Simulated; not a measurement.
# SnO2 (P4_2/mnm): V_O-H2, q = 0

Aim: the structure, spin and electronic states of V_O-H2 in SnO2 (P4_2/mnm) with charge 0. The model is a cell of 72 host atoms with 1 O taken out and 2 H put in.

Method: plane-wave PAW DFT, r2SCAN; relaxation and single points of a defect supercell.

### Step 1. Set-up

The cell holds 73 atoms: 24 Sn, 47 O and 2 H. Cell: a = 9.516 Å, b = 9.516 Å, c = 9.602 Å, α = 90.0°, β = 90.0°, γ = 90.0°. It derives from SnO2 (space group P4_2/mnm). Nearest the centre at fractional (0.403, 0.597, 0.500): H72 at 0.36 Å, H73 at 0.37 Å, Sn25 at 2.06 Å, Sn67 at 2.07 Å, Sn61 at 2.07 Å, O44 at 2.61 Å, O64 at 2.92 Å, O70 at 2.92 Å.

Screening for the image-charge correction: ε∞ = (4.60, 4.60, 4.91), ε0 = (13.48, 13.48, 10.42), from a response run on this crystal (DFPT, PBEsol) at that run's own cell.

The cell's shortest repeat is 9.5 Å.

The run is spin-polarised, with the moment locked to 2 μB.

### Step 2. Relaxing the atoms, r2SCAN

Each atom starts 0.05 Å or so off its site in a random direction: a symmetric start keeps its symmetry, and would miss off-centre moves and Jahn–Teller distortions. Forces are taken at one point at (¼, ¼, ¼). The moment is locked at 2 μB to get this spin state; other moments, where tried, are runs of their own.

q0_M2.relax/input.yaml reads:

```yaml
crystal:
  lattice:
    - [9.51550307, 0.0, 0.0]
    - [0.0, 9.51550307, 0.0]
    - [0.0, 0.0, 9.60204439]
  atoms:
    - { symbol: Sn, position: [0.25, 0.25, 0.16666667] }
    - { symbol: Sn, position: [0.0, 0.0, 0.0] }
    - { symbol: O, position: [0.09702862, 0.40297138, 0.16666667] }
    - { symbol: O, position: [0.40297138, 0.09702862, 0.16666667] }
    - { symbol: O, position: [0.15297138, 0.15297138, 0.0] }
    - { symbol: O, position: [0.34702862, 0.34702862, 0.0] }
    - { symbol: Sn, position: [0.25, 0.25, 0.5] }
    - { symbol: Sn, position: [0.0, 0.0, 0.33333333] }
    - { symbol: O, position: [0.09702862, 0.40297138, 0.5] }
    - { symbol: O, position: [0.40297138, 0.09702862, 0.5] }
    - { symbol: O, position: [0.15297138, 0.15297138, 0.33333333] }
    - { symbol: O, position: [0.34702862, 0.34702862, 0.33333333] }
    - { symbol: Sn, position: [0.25, 0.25, 0.83333333] }
    - { symbol: Sn, position: [0.0, 0.0, 0.66666667] }
    - { symbol: O, position: [0.09702862, 0.40297138, 0.83333333] }
    - { symbol: O, position: [0.40297138, 0.09702862, 0.83333333] }
    - { symbol: O, position: [0.15297138, 0.15297138, 0.66666667] }
    - { symbol: O, position: [0.34702862, 0.34702862, 0.66666667] }
    - { symbol: Sn, position: [0.25, 0.75, 0.16666667] }
    - { symbol: Sn, position: [0.0, 0.5, 0.0] }
    - { symbol: O, position: [0.09702862, 0.90297138, 0.16666667] }
    - { symbol: O, position: [0.40297138, 0.59702862, 0.16666667] }
    - { symbol: O, position: [0.15297138, 0.65297138, 0.0] }
    - { symbol: O, position: [0.34702862, 0.84702862, 0.0] }
    - { symbol: Sn, position: [0.25, 0.75, 0.5] }
    - { symbol: Sn, position: [0.0, 0.5, 0.33333333] }
    - { symbol: O, position: [0.09702862, 0.90297138, 0.5] }
    - { symbol: O, position: [0.15297138, 0.65297138, 0.33333333] }
    - { symbol: O, position: [0.34702862, 0.84702862, 0.33333333] }
    - { symbol: Sn, position: [0.25, 0.75, 0.83333333] }
    - { symbol: Sn, position: [0.0, 0.5, 0.66666667] }
    - { symbol: O, position: [0.09702862, 0.90297138, 0.83333333] }
    - { symbol: O, position: [0.40297138, 0.59702862, 0.83333333] }
    - { symbol: O, position: [0.15297138, 0.65297138, 0.66666667] }
    - { symbol: O, position: [0.34702862, 0.84702862, 0.66666667] }
    - { symbol: Sn, position: [0.75, 0.25, 0.16666667] }
    - { symbol: Sn, position: [0.5, 0.0, 0.0] }
    - { symbol: O, position: [0.59702862, 0.40297138, 0.16666667] }
    - { symbol: O, position: [0.90297138, 0.09702862, 0.16666667] }
    - { symbol: O, position: [0.65297138, 0.15297138, 0.0] }
    - { symbol: O, position: [0.84702862, 0.34702862, 0.0] }
    - { symbol: Sn, position: [0.75, 0.25, 0.5] }
    - { symbol: Sn, position: [0.5, 0.0, 0.33333333] }
    - { symbol: O, position: [0.59702862, 0.40297138, 0.5] }
    - { symbol: O, position: [0.90297138, 0.09702862, 0.5] }
    - { symbol: O, position: [0.65297138, 0.15297138, 0.33333333] }
    - { symbol: O, position: [0.84702862, 0.34702862, 0.33333333] }
    - { symbol: Sn, position: [0.75, 0.25, 0.83333333] }
    - { symbol: Sn, position: [0.5, 0.0, 0.66666667] }
    - { symbol: O, position: [0.59702862, 0.40297138, 0.83333333] }
    - { symbol: O, position: [0.90297138, 0.09702862, 0.83333333] }
    - { symbol: O, position: [0.65297138, 0.15297138, 0.66666667] }
    - { symbol: O, position: [0.84702862, 0.34702862, 0.66666667] }
    - { symbol: Sn, position: [0.75, 0.75, 0.16666667] }
    - { symbol: Sn, position: [0.5, 0.5, 0.0] }
    - { symbol: O, position: [0.59702862, 0.90297138, 0.16666667] }
    - { symbol: O, position: [0.90297138, 0.59702862, 0.16666667] }
    - { symbol: O, position: [0.65297138, 0.65297138, 0.0] }
    - { symbol: O, position: [0.84702862, 0.84702862, 0.0] }
    - { symbol: Sn, position: [0.75, 0.75, 0.5] }
    - { symbol: Sn, position: [0.5, 0.5, 0.33333333] }
    - { symbol: O, position: [0.59702862, 0.90297138, 0.5] }
    - { symbol: O, position: [0.90297138, 0.59702862, 0.5] }
    - { symbol: O, position: [0.65297138, 0.65297138, 0.33333333] }
    - { symbol: O, position: [0.84702862, 0.84702862, 0.33333333] }
    - { symbol: Sn, position: [0.75, 0.75, 0.83333333] }
    - { symbol: Sn, position: [0.5, 0.5, 0.66666667] }
    - { symbol: O, position: [0.59702862, 0.90297138, 0.83333333] }
    - { symbol: O, position: [0.90297138, 0.59702862, 0.83333333] }
    - { symbol: O, position: [0.65297138, 0.65297138, 0.66666667] }
    - { symbol: O, position: [0.84702862, 0.84702862, 0.66666667] }
    - { symbol: H, position: [0.376141, 0.623859, 0.5] }
    - { symbol: H, position: [0.420295, 0.579705, 0.529735] }
  host:
    repeats: [2, 2, 3]
    atoms:
      - { symbol: Sn, position: [0.5, 0.5, 0.5] }
      - { symbol: Sn, position: [0.0, 0.0, 0.0] }
      - { symbol: O, position: [0.19405723, 0.80594277, 0.5] }
      - { symbol: O, position: [0.80594277, 0.19405723, 0.5] }
      - { symbol: O, position: [0.30594277, 0.30594277, 0.0] }
      - { symbol: O, position: [0.69405723, 0.69405723, 0.0] }
basis:
  ecutwfc: 500
  xc_grid: 2
hamiltonian:
  xc: r2scan
  pseudopotentials: { kind: paw, paw: { folder: soft_1 } }
kpoints:
  mp_grid: { grid: [1, 1, 1], shift: [0.25, 0.25, 0.25] }
magnetization:
  spin_polarized: true
  initial_magnetization: 2
  spin_locking: { lock_magnetization: hard }
scf:
  occupations: { method: fixed }
  max_iter: 60
output:
  forces: true
  charged_corrections:
    epsilon: [4.6, 4.6, 4.91]
    static_epsilon: [13.48, 13.48, 10.42]
    defect_position: [0.402971, 0.597029, 0.5]
relax:
  f_tol: 0.02
  max_steps: 80
  random_displacement: { amplitude: 0.05, seed: 8332 }
checkpoint:
  write: "../q0_M2.relax.run"
  compress: false
  write_wavefunctions: true
  write_every: 100000
```

Started as:

```bash
$ dft run input.yaml --threads 8 --pin off --max-ram 15073MiB --backend cpu --events-out ev --progress --plain --runs-dir out
```

Numbers of over 12 decimals in the logs are rounded to 6 here.

The program printed:

```text
[... repeated set-up lines and file paths are left out, and long positions are rounded to six places ...]
Warning: This run holds its total moment fixed (magnetization.spin_locking.lock_magnetization: hard) and mixes its density by anderson or broyden (scf.mixing.algorithm, typed or taken by auto). [...]
Engine: dft, aarch64-unknown-linux-gnu
Pseudopotentials: kind: paw
Pseudopotential: Sn, paw, valence charge 14, recommended cutoff 500 eV (meta_gga), soft_1/Sn.paw
Pseudopotential: O, paw, valence charge 6, recommended cutoff 500 eV (meta_gga), soft_1/O.paw
Pseudopotential: H, paw, valence charge 1, recommended cutoff 500 eV (meta_gga), soft_1/H.paw
Functional definition: r2SCAN
  parameter k0 = 0.174
  parameter k1 = 0.065
  parameter a1 = 4.9479
  exchange = r2scan_x(k0 = k0, k1 = k1, a1 = a1)
  correlation = r2scan_c
Crystal: 73 atoms, lattice volume = 869.415 Å³
Basis set: ecut = 500 eV, 22119 PW (Γ), exchange–correlation on 144×144×144 points (8 copies of the dense FFT grid, shifted against one another)
Bands: 384, of which v1, the nominal top of the filled ones, is band 310 counted from 1 (309 counted from 0)
Symmetry: 1 space group operations
k-points: 1
Non-local potential: Sn, projectors of the file, l = 0: 2, l = 1: 2, l = 2: 2, l = 3: 1
Non-local potential: O, projectors of the file, l = 0: 2, l = 1: 2, l = 2: 1
Non-local potential: H, projectors of the file, l = 0: 2, l = 1: 1
PAW form: soft (Blöchl's): semilocal exchange-correlation on the pseudo side does not see the compensation charge
PAW frozen core: Sn, regenerated for the run's functional (the file was generated under x = pbe(κ = 0.804, μ = 0.219515), c = pbe(β = 0.066725))
PAW frozen core: O, regenerated for the run's functional (the file was generated under x = pbe(κ = 0.804, μ = 0.219515), c = pbe(β = 0.066725))
PAW one-centre angular grid: Sn, 590 points (default); XC on 160 Gauss nodes
PAW one-centre angular grid: O, 302 points (default); XC on 160 Gauss nodes
PAW one-centre angular grid: H, 302 points (default); XC on 160 Gauss nodes
Initial density: superposition of atomic densities (chi_scale 0.1, normalization cell, long waves kept (reshape's long-wave potential 0.37 eV rms))
Starting moments: Σ|m| = 2 μB on 73 of 73 sites
Initial wavefunctions: pseudopotential atomic-orbital guess
Functional: x = r2scan, c = r2scan; τ floored in thin density (d = 2e-4 eV/Å³)
SCF iter   1: F=—  HF=-171689.478485 eV  |F-HF|=—  |Δ(HF+E_count)|=         —  Δρ=4.24e-2 (↑4.17e-2 ↓4.24e-2)  dr2=5.03e1  dr2_τ=1.49e0  dr2_m=1.98e-1  M=2.000 μB ∫|m|=2.076 μB  β_m=1.20  ethr=3.10e-3  ⟨swp⟩=4.0  Hψ=2452  notcnv=0  defer=142
preconditioner: auto → Resta (q_TF=auto, 2.579 Å⁻¹)  ε∞=3.2  [insulator: Δε(μ)=0.629 eV  Ē_g=21.165 eV  n_scr=250 (ndim 8)  ℏωp=31.4 eV  f_vac=0.000  ε∞_Penn≈3.2]
spin=Collinear: Resta preconditioning applied to the charge; magnetization (m = ρ↑ − ρ↓) channel mixes plain (no charge-response kernel on spin).
SCF iter   2: F=—  HF=-171685.720265 eV  |F-HF|=—  |Δ(HF+E_count)|=    3.76e0  Δρ=2.76e-2 (↑2.75e-2 ↓2.76e-2)  dr2=2.01e1  dr2_τ=1.29e-1  dr2_m=4.22e-3  M=2.000 μB ∫|m|=2.195 μB  β_m=1.20  ethr=3.10e-3  ⟨swp⟩=2.5  Hψ=1125  notcnv=0  defer=141  κ⁻¹=1.0e0(r=1)
SCF iter   3: F=—  HF=-171685.404127 eV  |F-HF|=—  |Δ(HF+E_count)|=   3.16e-1  Δρ=1.34e-2 (↑1.31e-2 ↓1.34e-2)  dr2=3.16e0  dr2_τ=4.38e-2  dr2_m=8.81e-3  M=2.000 μB ∫|m|=2.166 μB  β_m=1.20  ethr=3.10e-3  ⟨swp⟩=2.5  Hψ=927  notcnv=0  defer=142  κ⁻¹=9.6e-2(r=2)
SCF iter   4: F=—  HF=-171685.690605 eV  |F-HF|=—  |Δ(HF+E_count)|=   2.86e-1  Δρ=6.79e-3 (↑6.79e-3 ↓6.54e-3)  dr2=8.60e-1  dr2_τ=1.59e-2  dr2_m=5.22e-3  M=2.000 μB ∫|m|=2.133 μB  β_m=1.20  ethr=5.10e-4  ⟨swp⟩=3.0  Hψ=1023  notcnv=0  defer=144  κ⁻¹=1.5e-2(r=3)
SCF iter   5: F=—  HF=-171685.704936 eV  |F-HF|=—  |Δ(HF+E_count)|=   1.43e-2  Δρ=3.01e-3 (↑2.87e-3 ↓3.01e-3)  dr2=2.02e-1  dr2_τ=3.36e-3  dr2_m=3.92e-3  M=2.000 μB ∫|m|=2.123 μB  β_m=1.20  ethr=1.39e-4  ⟨swp⟩=3.0  Hψ=1103  notcnv=0  defer=144  κ⁻¹=7.9e-3(r=4)
SCF iter   6: F=—  HF=-171685.783808 eV  |F-HF|=—  |Δ(HF+E_count)|=   7.89e-2  Δρ=1.62e-3 (↑1.62e-3 ↓1.05e-3)  dr2=6.71e-2  dr2_τ=7.10e-4  dr2_m=3.58e-3  M=2.000 μB ∫|m|=2.138 μB  β_m=1.20  ethr=3.26e-5  ⟨swp⟩=2.5  Hψ=1129  notcnv=0  defer=144  κ⁻¹=9.5e-4(r=5)
SCF iter   7: F=—  HF=-171685.788623 eV  |F-HF|=—  |Δ(HF+E_count)|=   4.81e-3  Δρ=1.06e-3 (↑1.06e-3 ↓7.53e-4)  dr2=2.61e-2  dr2_τ=3.21e-4  dr2_m=8.66e-4  M=2.000 μB ∫|m|=2.139 μB  β_m=1.20  ethr=1.08e-5  ⟨swp⟩=3.0  Hψ=1189  notcnv=0  defer=144  κ⁻¹=2.8e-4(r=6)
SCF iter   8: F=—  HF=-171685.792201 eV  |F-HF|=—  |Δ(HF+E_count)|=   3.58e-3  Δρ=4.75e-4 (↑4.73e-4 ↓4.75e-4)  dr2=4.54e-3  dr2_τ=9.44e-5  dr2_m=1.20e-4  M=2.000 μB ∫|m|=2.141 μB  β_m=1.20  ethr=4.21e-6  ⟨swp⟩=3.0  Hψ=1210  notcnv=0  defer=144  κ⁻¹=4.5e-5(r=7)
SCF iter   9: F=—  HF=-171685.795328 eV  |F-HF|=—  |Δ(HF+E_count)|=   3.13e-3  Δρ=1.67e-4 (↑1.67e-4 ↓1.61e-4)  dr2=4.93e-4  dr2_τ=1.09e-5  dr2_m=1.37e-5  M=2.000 μB ∫|m|=2.140 μB  β_m=1.20  ethr=7.32e-7  ⟨swp⟩=2.5  Hψ=1261  notcnv=0  defer=144  κ⁻¹=1.3e-5(r=8)
[...]
relax step   7: F+E_penalty+E_count = -171689.64576502 eV  Δ(F+E_penalty+E_count) = +2.706e-4 eV  max|allowed force component| = 1.144e-1 eV/Å  Δτ_max = 0.1975 Å  (8 SCF iters, dr2 threshold 6.95e-6 eV, rejected (line search))
relax step   8: F+E_penalty+E_count = -171689.65791634 eV  Δ(F+E_penalty+E_count) = -1.188e-2 eV  max|allowed force component| = 1.301e-1 eV/Å  Δτ_max = 0.0987 Å  (11 SCF iters, accepted)
relax step   9: F+E_penalty+E_count = -171689.66258842 eV  Δ(F+E_penalty+E_count) = -4.672e-3 eV  max|allowed force component| = 5.228e-2 eV/Å  Δτ_max = 0.0955 Å  (7 SCF iters, dr2 threshold 5.47e-6 eV, accepted)
relax step  10: F+E_penalty+E_count = -171689.66323487 eV  Δ(F+E_penalty+E_count) = -6.465e-4 eV  max|allowed force component| = 3.420e-2 eV/Å  Δτ_max = 0.0098 Å  (7 SCF iters, dr2 threshold 4.42e-7 eV, accepted)
[...]
relax step  11: F+E_penalty+E_count = -171689.66354916 eV  Δ(F+E_penalty+E_count) = -3.143e-4 eV  max|allowed force component| = 1.216e-2 eV/Å  Δτ_max = 0.0160 Å  (8 SCF iters, accepted)
NSCF: frozen V_eff on 1 k-points
the band table was solved once a step of the walk had ended and its energy, with any forces and stress, was formed, with the checks that follow a solve (3301 applications of the Hamiltonian). They found nothing against the state; [...]
iter 1 solved again at ethr=5.52e-12 eV; its pass at ethr=3.10e-3 eV (dr2=3.42e-8 eV) is discarded
SCF iter   1: F=—  HF=-171689.663549 eV  |F-HF|=—  |Δ(HF+E_count)|=         —  Δρ=1.44e-6 (↑1.44e-6 ↓1.44e-6)  dr2=3.41e-8  dr2_τ=6.41e-10  dr2_m=1.28e-10  M=2.000 μB ∫|m|=2.113 μB  β_m=1.20  ethr=5.52e-12  ⟨swp⟩=1.0  Hψ=2134  notcnv=0
SCF iter   2: F=-171689.663549 eV  HF=-171689.663549 eV  |F-HF|=2.54e-8  |Δ(HF+E_count)|=   2.13e-8  Δρ=1.08e-6 (↑1.08e-6 ↓1.08e-6)  dr2=2.04e-8  dr2_τ=3.51e-10  dr2_m=5.92e-12  M=2.000 μB ∫|m|=2.113 μB  ethr=5.51e-12  ⟨swp⟩=3.0  Hψ=1540  notcnv=0
SCF 12 converged in 2 iterations: F = -171689.663549 eV  dr2 = 2.04e-8
NSCF: frozen V_eff on 1 k-points
the band table was solved once a step of the walk had ended and its energy, with any forces and stress, was formed, with the checks that follow a solve (2422 applications of the Hamiltonian). They found nothing against the state; [...]
SCF converged after 2 iterations
Stability not checked: this state was not tested for a lower state beside it, because the mixer in use, unlike msr1, does not test its closes by its own steps (another_mixer; see scf.mixing.algorithm and scf.lower_state_search)
Magnetization: 2.0000 μB (311.0000 up, 309.0000 down)
Absolute magnetization: 2.1039 μB (∫|ρ↑−ρ↓|, with the PAW one-centre terms)
Spin contamination: 0.0036 ħ² per cell (⟨S²⟩ above its minimum at these occupations)
Per-site moments (μB) at R_I (Å): [(0.010126, 0.847524), (0.00702631, 0.847031), (0.00711899, 0.847524), [... 70 left out ...]
Free energy (F): -171689.663549 eV
Harris-Foulkes:  -171689.663549 eV  (|F-HF|=2.54e-8)
Internal energy: -171689.663549 eV  (E = F + TS)
E sigma→0 (E₀):  -171689.663549 eV
Fermi energy:    11.714394 (↑ 11.771218, ↓ 8.721746) eV
--- Per-component energies (eV) ---
  E_band       = -1943.943919
  E_kinetic    = 12126.650212
  E_local      = -38471.651570  (includes V_loc(G=0)·N_el)
  E_nonlocal   = 5926.473525
  E_hartree    = 17593.955017
  E_xc         = -6108.768520
  E_vxc        = -6843.958093  (∫ρ·V_xc dr)
  E_paw        = -113353.446047  (= ΣΔE_a)
  E_vpaw       = -10298.298137  (= ΣTr[D̂ρ^β])
  E_aug_tail   = 0.014459  (compensation charges beyond the density's cutoff)
  E_vtau       = 428.914926  (kinetic-family band-sum trace: ∫τ·v_τ [+ j·A + Jᵃ·Aᵃ] dr)
  E_ewald      = -49419.037100
  E_core_change = 16.146476  (= ΣΔE_core)
  E_smearing   = -0.000000  (= −TS)
  E_closure    = -0.000000  (closes the sum)
  Σ components = -171689.663549   (vs F -171689.663549, Δ=0.00e0)
--- Forces (eV/Å), atoms counted from 1 ---
  atom   1  Sn    -0.00128417    -0.00173873    -0.00365052
  atom   2  Sn     0.00165729     0.00016895     0.00006307
  [... 22 atoms left out ...]
  atom  25  Sn     0.00003852     0.00306070     0.00108465
  [... 8 atoms left out ...]
  atom  34  O      0.00042019    -0.00241443    -0.00313951
  atom  35  O      0.00237216    -0.00079626    -0.00263637
  [... 8 atoms left out ...]
  atom  44  O      0.00229326    -0.00074358    -0.00815824
  [... 16 atoms left out ...]
  atom  61  Sn     0.00211793    -0.00256536     0.00048028
  [... 2 atoms left out ...]
  atom  64  O     -0.00144641    -0.00213436    -0.00074931
  [... 2 atoms left out ...]
  atom  67  Sn    -0.00368209     0.00059026     0.00504867
  [... 2 atoms left out ...]
  atom  70  O      0.00911726     0.00687310     0.00183616
  [... 1 atom left out ...]
  atom  72  H      0.00244831    -0.00167530     0.00411402
  atom  73  H     -0.00912482     0.00836810    -0.00823417
  max |Σ_I F_I| component: 1.31e-3 eV/Å
--- Band table (eV) ---
  k-point 0 ↑: bands = ["-12.9192", "-12.8550", "-12.8128", "-12.6488", [... 376 left out ...] "20.8390", "20.8880", "20.9510", "20.9715"]
  k-point 0 ↓: bands = ["-12.8990", "-12.8300", "-12.7909", "-12.6264", [... 376 left out ...] "20.8964", "20.9465", "21.0114", "21.0407"]
--- Relaxed structure (11 steps of the walk, 10 accepted, 0 SCFs on fresh bases) ---
  F+E_penalty+E_count = -171689.66354916 eV   max|allowed force component| = 1.216e-2 eV/Å
  atoms:
    - { symbol: Sn, position: [0.249449, 0.250828, 0.168024] }
    - { symbol: Sn, position: [0.003571, -0.003971, 0.000426] }
    [... 22 atoms left out ...]
    - { symbol: Sn, position: [0.233287, 0.766568, 0.498316] }
    [... 8 atoms left out ...]
    - { symbol: O, position: [0.156867, 0.650767, 0.662739] }
    - { symbol: O, position: [0.348856, 0.842891, 0.662976] }
    [... 8 atoms left out ...]
    - { symbol: O, position: [0.596627, 0.403390, 0.499092] }
    [... 16 atoms left out ...]
    - { symbol: Sn, position: [0.513424, 0.486255, 0.323873] }
    [... 2 atoms left out ...]
    - { symbol: O, position: [0.647800, 0.651872, 0.337600] }
    [... 2 atoms left out ...]
    - { symbol: Sn, position: [0.508573, 0.490887, 0.677984] }
    [... 2 atoms left out ...]
    - { symbol: O, position: [0.655360, 0.651557, 0.668492] }
    [... 1 atom left out ...]
    - { symbol: H, position: [0.376802, 0.626870, 0.457585] }
    - { symbol: H, position: [0.411440, 0.588029, 0.535124] }
```

It took 5.7 min on 8 threads of Arm Neoverse V2, shared host; peak memory 4.9 GiB; 44 min of CPU time.

The steps of the relaxation:

```tsv
step	energy less that of the first step (eV)	largest force component (eV/Å)
1	0.0000	5.9755
2	-3.1238	1.6798
3	-3.7587	0.5357
4	-3.7991	0.3765
5	-3.8271	0.2581
6	-3.8505	0.1467
7	-3.8502	0.1144
8	-3.8624	0.1301
9	-3.8671	0.0523
10	-3.8677	0.0342
11	-3.8680	0.0122
```

Relaxation step 7 was tried and not accepted.

The atoms that moved most (Å, from the sites as typed, ahead of the random displacement, the mean shift of all atoms taken out):

```tsv
atom	dx	dy	dz	length
H72	0.010	0.028	-0.411	0.412
Sn25	-0.156	0.157	-0.020	0.222
Sn61	0.131	-0.132	-0.094	0.208
Sn67	0.085	-0.088	0.105	0.161
H73	-0.081	0.078	0.048	0.123
O27	-0.083	0.080	0.007	0.116
O38	0.045	-0.046	-0.078	0.102
O50	0.030	-0.030	0.071	0.083
```

The largest force component ends at 0.0122 eV/Å, within the tolerance of 0.02 eV/Å. The energy fell by 3.87 eV, counted from the randomly displaced start.

Neighbours of the ideal centre at the end:

```tsv
atom	distance (Å)
H73	0.357
H72	0.555
Sn67	2.225
Sn61	2.253
Sn25	2.283
O44	2.606
O12	2.848
O64	2.852
O34	2.861
O35	2.861
```

Neighbours of the added atoms: H72: H73 0.89, Sn25 1.95, Sn61 2.26 Å; H73: H72 0.89, Sn67 1.89, Sn25 2.43 Å.

(Part 1 of 2 ends here.)

[Logs are printed without paths, hosts, clocks, repeated set-up lines and the standing remarks that a program may print on its own settings, such as how far it seeks lower states.]

[Hosts, paths, dates, database ids (printed as entryN), source tags and the programs' standing remarks are cut or masked in the printed files.]

[A defect's name tells the site on which it was built; relaxed atoms can leave that site.]

[For some hosts the program warned that the k-mesh of the response run may be too coarse for force constants and the static dielectric constant; such warnings are not shown here.]
